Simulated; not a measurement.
# Magnetic state of NaCrO2 from several starts

A self-consistent run ends on one state, which hangs on the start. Several orders of NaCrO2 are therefore started and their energies compared.

Program: an electronic-structure code. Level of theory: PBE with U = 3.5 eV on Cr d; plane-wave spin-polarised DFT, collinear, default PAW files, self-consistent single point. Results are calculated unless marked as measured.

Most raw output is cut from this account.

In doubt: couplings from runs with rigid moments are approximate, which bears on exchange couplings and what follows from them.

## Step 1: Set-up

It takes space group R-3m (No. 166, trigonal). Conventional cell: a = 2.991 Å, b = 2.991 Å, c = 15.762 Å, α = 90.00°, β = 90.00°, γ = 120.00°. Nearest to Na lie 6 O at 2.34 Å. Nearest to Cr lie 6 O at 2.02 Å. Nearest to O lie 3 Cr at 2.02 Å and 3 Na at 2.34 Å. Farther neighbours and most contacts between anions are not listed.

## Step 2: Run 1 (ferro +)

The first start has every moment pointing the same way.

input.yaml reads:

```yaml
crystal:
  lattice:
    - [1.4954021916, 0.8633708578, 5.2541103959]
    - [-1.4954021916, 0.8633708578, 5.2541103959]
    - [0.0, -1.7267417157, 5.2541103959]
  atoms:
    - { symbol: Na, position: [0.5, 0.5, 0.5] }
    - { symbol: Cr, position: [0.0, 0.0, 0.0], spin: 3.0 }
    - { symbol: O, position: [0.26719628, 0.26719628, 0.26719628] }
    - { symbol: O, position: [0.73280372, 0.73280372, 0.73280372] }
magnetization:
  spin_polarized: true
kpoints:
  mp_grid: { grid: [10, 10, 10] }
hamiltonian:
  xc: pbe
  hubbard: { sites: [{ species: Cr, l: d, u_eff: 3.5 }] }
scf:
  occupations: { method: fermi_dirac, width: 0.05 }
checkpoint:
  write: ground.run
  compress: false
  write_wavefunctions: false
  write_every: 100000
```

The run is started by

```bash
> dft run input.yaml --threads 2 --pin off --max-ram 5120MiB --backend cpu --events-out ev --progress --plain --runs-dir out
```

Wall time 12 s (2 threads of Arm Neoverse V2, shared host); peak memory 0.47 GiB.

Site moment by atom:

```
atom  site moment (μB)
 Na1              0.00
 Cr2              2.50
  O3             -0.02
  O4             -0.02
```

The run ends ferromagnetic, with moments up to 2.50 μB.

## Step 3: Run 2 (antiferro q=(0,0,1/2) +−)

Wavevectors q are in fractions of the reciprocal vectors of the first cell as typed.

Opposed moments come next; the k mesh has the same density, so that energies compare.

To compare like with like, the orbital state of the lowest run so far is carried over.

The cell is doubled to 8 atoms to hold this order.

input.yaml reads:

```yaml
crystal:
  lattice:
    - [1.4954021916, 0.8633708578, 5.2541103959]
    - [-1.4954021916, 0.8633708578, 5.2541103959]
    - [0.0, -3.4534834314, 10.5082207918]
  atoms:
    - { symbol: Na, position: [0.5, 0.5, 0.25] }
    - { symbol: Na, position: [0.5, 0.5, 0.75] }
    - { symbol: Cr, position: [0.0, 0.0, 0.0], spin: 3.0 }
    - { symbol: Cr, position: [0.0, 0.0, 0.5], spin: -3.0 }
    - { symbol: O, position: [0.26719628, 0.26719628, 0.13359814] }
    - { symbol: O, position: [0.26719628, 0.26719628, 0.63359814] }
    - { symbol: O, position: [0.73280372, 0.73280372, 0.36640186] }
    - { symbol: O, position: [0.73280372, 0.73280372, 0.86640186] }
magnetization:
  spin_polarized: true
kpoints:
  mp_grid: { grid: [10, 10, 5] }
hamiltonian:
  xc: pbe
  hubbard:
    occupation_matrices:
      a1_more:
        matrix:
          - [0.9915, 0.0, 0.0, 0.0, 0.0]
          - [0.0, 0.5855, 0.0, 0.0, 0.3168]
          - [0.0, 0.0, 0.5855, 0.3168, 0.0]
          - [0.0, 0.0, 0.3168, 0.7434, 0.0]
          - [0.0, 0.3168, 0.0, 0.0, 0.7434]
      a1_less:
        matrix:
          - [0.0784, 0.0, 0.0, 0.0, 0.0]
          - [0.0, 0.1701, 0.0, 0.0, -0.0726]
          - [0.0, 0.0, 0.1701, -0.0726, 0.0]
          - [0.0, 0.0, -0.0726, 0.143, 0.0]
          - [0.0, -0.0726, 0.0, 0.0, 0.143]
    sites:
      - { site: 2, l: d, u_eff: 3.5, starting_ns: [{ spin: up, occupation_matrix: a1_more }, { spin: down, occupation_matrix: a1_less }] }
      - { site: 3, l: d, u_eff: 3.5, starting_ns: [{ spin: up, occupation_matrix: a1_less }, { spin: down, occupation_matrix: a1_more }] }
scf:
  occupations: { method: fermi_dirac, width: 0.05 }
  lower_state_search: "off"
checkpoint:
  write: ground.run
  compress: false
  write_wavefunctions: false
  write_every: 100000
```

Run time: 14 s. Hardware: 2 threads; peak memory 0.96 GiB.

Site moment by atom:

```
atom  site moment (μB)
 Na1              0.00
 Na2              0.00
 Cr3              2.46
 Cr4             -2.46
  O5              0.00
  O6              0.00
  O7              0.00
  O8              0.00
```

The run ends antiferromagnetic, with moments up to 2.46 μB, 1.70 meV an atom below the first run in free energy.

## Step 4: Start 3: antiferro q=(0,1/2,1/2) +−

A self-consistent run from these starting moments shows which magnetic state they lead to.

The shells start from the occupation matrices of the lowest run so far, in the hope that the orders share one orbital state.

This order needs a doubled cell of 8 atoms.

This run holds the same structure in another cell (b 5.531 → 11.061 Å, c 11.061 → 10.649 Å, α 31.4 → 15.7°, β 31.4 → 27.5°).

input.yaml reads:

```yaml
crystal:
  lattice:
    - [1.4954021916, 0.8633708578, 5.2541103959]
    - [-2.9908043832, 1.7267417156, 10.5082207918]
    - [-1.4954021916, -0.8633708579, 10.5082207918]
  atoms:
    - { symbol: Na, position: [0.5, 0.0, 0.5] }
    - { symbol: Na, position: [0.5, 0.5, 0.5] }
    - { symbol: Cr, position: [0.0, 0.0, 0.0], spin: 3.0 }
    - { symbol: Cr, position: [0.0, 0.5, 0.0], spin: -3.0 }
    - { symbol: O, position: [0.26719628, 0.0, 0.26719628] }
    - { symbol: O, position: [0.26719628, 0.5, 0.26719628] }
    - { symbol: O, position: [0.73280372, 0.0, 0.73280372] }
    - { symbol: O, position: [0.73280372, 0.5, 0.73280372] }
magnetization:
  spin_polarized: true
kpoints:
  mp_grid: { grid: [10, 5, 10] }
hamiltonian:
  xc: pbe
  hubbard:
    occupation_matrices:
      a1_more:
        matrix:
          - [0.9902, 0.0, 0.0022, -0.002, 0.0]
          - [0.0, 0.5863, 0.0, 0.0, 0.3255]
          - [0.0022, 0.0, 0.5876, 0.3169, 0.0]
          - [-0.002, 0.0, 0.3169, 0.7403, 0.0]
          - [0.0, 0.3255, 0.0, 0.0, 0.7252]
      a1_less:
        matrix:
          - [0.0831, 0.0, -0.0005, -0.0019, 0.0]
          - [0.0, 0.1818, 0.0, 0.0, -0.0767]
          - [-0.0005, 0.0, 0.1748, -0.0735, 0.0]
          - [-0.0019, 0.0, -0.0735, 0.1432, 0.0]
          - [0.0, -0.0767, 0.0, 0.0, 0.1435]
    sites:
      - { site: 2, l: d, u_eff: 3.5, starting_ns: [{ spin: up, occupation_matrix: a1_more }, { spin: down, occupation_matrix: a1_less }] }
      - { site: 3, l: d, u_eff: 3.5, starting_ns: [{ spin: up, occupation_matrix: a1_less }, { spin: down, occupation_matrix: a1_more }] }
scf:
  occupations: { method: fermi_dirac, width: 0.05 }
  lower_state_search: "off"
checkpoint:
  write: ground.run
  compress: false
  write_wavefunctions: false
  write_every: 100000
```

Run time: 25 s. Hardware: 2 threads; peak memory 1.5 GiB.

Site moment by atom:

```csv
atom,site moment (μB)
Na1,0.00
Na2,0.00
Cr3,2.46
Cr4,-2.46
O5,0.00
O6,0.00
O7,0.00
O8,0.00
```

The run ends antiferromagnetic, with moments up to 2.46 μB, 1.66 meV an atom below the first run in free energy.

## Step 5: Run 4 (antiferro q=(1/2,1/2,1/2) +−)

The shells start from the occupation matrices of the lowest run so far, in the hope that the orders share one orbital state.

The cell is doubled to 8 atoms to hold this order.

This run holds the same structure in another cell (a 5.531 → 11.061 Å, b 11.061 → 10.649 Å, α 15.7 → 16.1°, β 27.5 → 15.7°, γ 31.4 → 15.7°).

input.yaml, the sections that differ from step 4:

```yaml
crystal:
  lattice:
    - [2.9908043832, 1.7267417156, 10.5082207918]
    - [0.0, 1.7267417156, 10.5082207918]
    - [1.4954021916, -0.8633708579, 10.5082207918]
  atoms:
    - { symbol: Na, position: [0.75, 0.5, 0.5] }
    - { symbol: Na, position: [0.25, 0.5, 0.5] }
    - { symbol: Cr, position: [0.0, 0.0, 0.0], spin: 3.0 }
    - { symbol: Cr, position: [0.5, 0.0, 0.0], spin: -3.0 }
    - { symbol: O, position: [0.86640186, 0.26719628, 0.26719628] }
    - { symbol: O, position: [0.36640186, 0.26719628, 0.26719628] }
    - { symbol: O, position: [0.63359814, 0.73280372, 0.73280372] }
    - { symbol: O, position: [0.13359814, 0.73280372, 0.73280372] }
kpoints:
  mp_grid: { grid: [5, 10, 10] }
# magnetization, hamiltonian, scf, checkpoint: as in step 4
```

It took 26 s on 2 threads; peak memory 0.97 GiB.

The run ends antiferromagnetic, with moments up to 2.50 μB.

## Step 6: Run 5 (ferro +)

The same order again, its shells started from the orbital state of the lowest run.

input.yaml reads:

```yaml
crystal:
  lattice:
    - [1.4954021916, 0.8633708578, 5.2541103959]
    - [-1.4954021916, 0.8633708578, 5.2541103959]
    - [0.0, -1.7267417157, 5.2541103959]
  atoms:
    - { symbol: Na, position: [0.5, 0.5, 0.5] }
    - { symbol: Cr, position: [0.0, 0.0, 0.0], spin: 3.0 }
    - { symbol: O, position: [0.26719628, 0.26719628, 0.26719628] }
    - { symbol: O, position: [0.73280372, 0.73280372, 0.73280372] }
magnetization:
  spin_polarized: true
kpoints:
  mp_grid: { grid: [10, 10, 10] }
hamiltonian:
  xc: pbe
  hubbard:
    occupation_matrices:
      a1_more:
        matrix:
          - [0.9902, 0.0, 0.0022, -0.002, 0.0]
          - [0.0, 0.5863, 0.0, 0.0, 0.3255]
          - [0.0022, 0.0, 0.5876, 0.3169, 0.0]
          - [-0.002, 0.0, 0.3169, 0.7403, 0.0]
          - [0.0, 0.3255, 0.0, 0.0, 0.7252]
      a1_less:
        matrix:
          - [0.0831, 0.0, -0.0005, -0.0019, 0.0]
          - [0.0, 0.1818, 0.0, 0.0, -0.0767]
          - [-0.0005, 0.0, 0.1748, -0.0735, 0.0]
          - [-0.0019, 0.0, -0.0735, 0.1432, 0.0]
          - [0.0, -0.0767, 0.0, 0.0, 0.1435]
    sites:
      - { site: 1, l: d, u_eff: 3.5, starting_ns: [{ spin: up, occupation_matrix: a1_more }, { spin: down, occupation_matrix: a1_less }] }
scf:
  occupations: { method: fermi_dirac, width: 0.05 }
  lower_state_search: "off"
checkpoint:
  write: ground.run
  compress: false
  write_wavefunctions: false
  write_every: 100000
```

It took 26 s on 2 threads; peak memory 0.69 GiB; 50 s of CPU time.

The run ends ferromagnetic, with moments up to 2.50 μB.

It ends on the same state as the earlier run of this order.

## Step 7: The states side by side

Lowest of the starts tried; no proof of the ground state. Ranking, by row:

```
                 typed order        final state  order kept  energy over the lowest (meV an atom)  energy (meV a magnetic atom)  largest moment (μB)  net moment (μB a cell)  atoms
    antiferro q=(0,0,1/2) +-  antiferromagnetic         yes                                     0                             0                2.464                       0      8
  antiferro q=(0,1/2,1/2) +-  antiferromagnetic         yes                                  0.04                         0.162                2.464                       0      8
                     ferro +      ferromagnetic         yes                                 1.701                         6.803                2.502                       3      4
antiferro q=(1/2,1/2,1/2) +-  antiferromagnetic         yes                                 1.709                         6.835                2.502                       0      8
```

## Step 8: Do the couplings give these energies?

Couplings from a run on the lowest state (rigid moments), the nearest shells, then any above a tenth of the largest J:

```
 pair  distance (Å)  mean J (meV)  range within the shell (meV)
Cr–Cr          2.99        -0.227                          0.36
Cr–Cr          5.18        0.0396                        0.0090
Cr–Cr          5.53       0.00199                             0
Cr–Cr          5.98        -0.243                         0.016
Cr–Cr          6.29       -0.0158                             0
Cr–Cr          6.96       0.00789                             0
Cr–Cr          7.91       0.00262                             0
Cr–Cr          8.15        1.4e-4                             0
```

With E = −Σ J e·e over ordered pairs, summed pair by pair out to 11.74 Å, the orders cost (meV a magnetic atom):

| typed order | self-consistent | from the couplings |
| --- | --- | --- |
| antiferro q=(0,0,1/2) +- | 0.0 | 0.0 |
| antiferro q=(0,1/2,1/2) +- | 0.2 | 1.7 |
| ferro + | 6.8 | 2.5 |
| antiferro q=(1/2,1/2,1/2) +- | 6.8 | 2.6 |

## Step 9: Outcome

```yaml
lowest_state_found: antiferromagnetic (typed antiferro q=(0,0,1/2) +−)
largest_site_moment_in_that_state: 2.46 μB
net_moment_a_cell_in_that_state: 0 μB
next_state: antiferromagnetic, 0.162 meV a magnetic atom higher
```

Of the runs that finished, the antiferromagnetic state from the start «antiferro q=(0,0,1/2) +−» lies lowest, with moments up to 2.46 μB, 0.16 meV a magnetic atom below the next, another antiferromagnetic state. The two lowest states lie so close that the mesh, the functional or spin–orbit coupling could swap them. The moments on Cr change by no more than 2 % between the orders, so they keep their size. A coupling run on the lowest state with moments reads a negative rotation (-3.3 meV a cell at q = (0.33, -0.33, 0.00) of its cell, a point of a coarse mesh), so another order, collinear or not, may lie lower; for orders in the ranking the self-consistent energies outweigh this reading. The couplings rank the orders as the self-consistent runs do; the largest miss is 4.27 meV, on an order at 6.83 meV.

**Limits.** Only 4 distinct end states were reached, which is no proof of the ground state: further patterns and wavevectors are not in the ranking. The cell is a computed entry of a database, at its computed volume; whether it is the phase that this substance takes at low temperature was not checked, so the results belong to this structure alone. The program's own search for lower states was off in the run that this rests on.

[Logs and program files are shortened in this print: banners, set-up blocks, solver, clock and traceback lines can be left out without a mark of their own.]

[Logs are printed without paths, hosts, clocks, repeated set-up lines and the standing remarks that a program may print on its own settings, such as how far it seeks lower states.]

[Hosts, paths, dates, database ids (printed as entryN), source tags and the programs' standing remarks are cut or masked in the printed files.]

[Where a cell is said to come from a database of computed structures, the database is the Materials Project.]
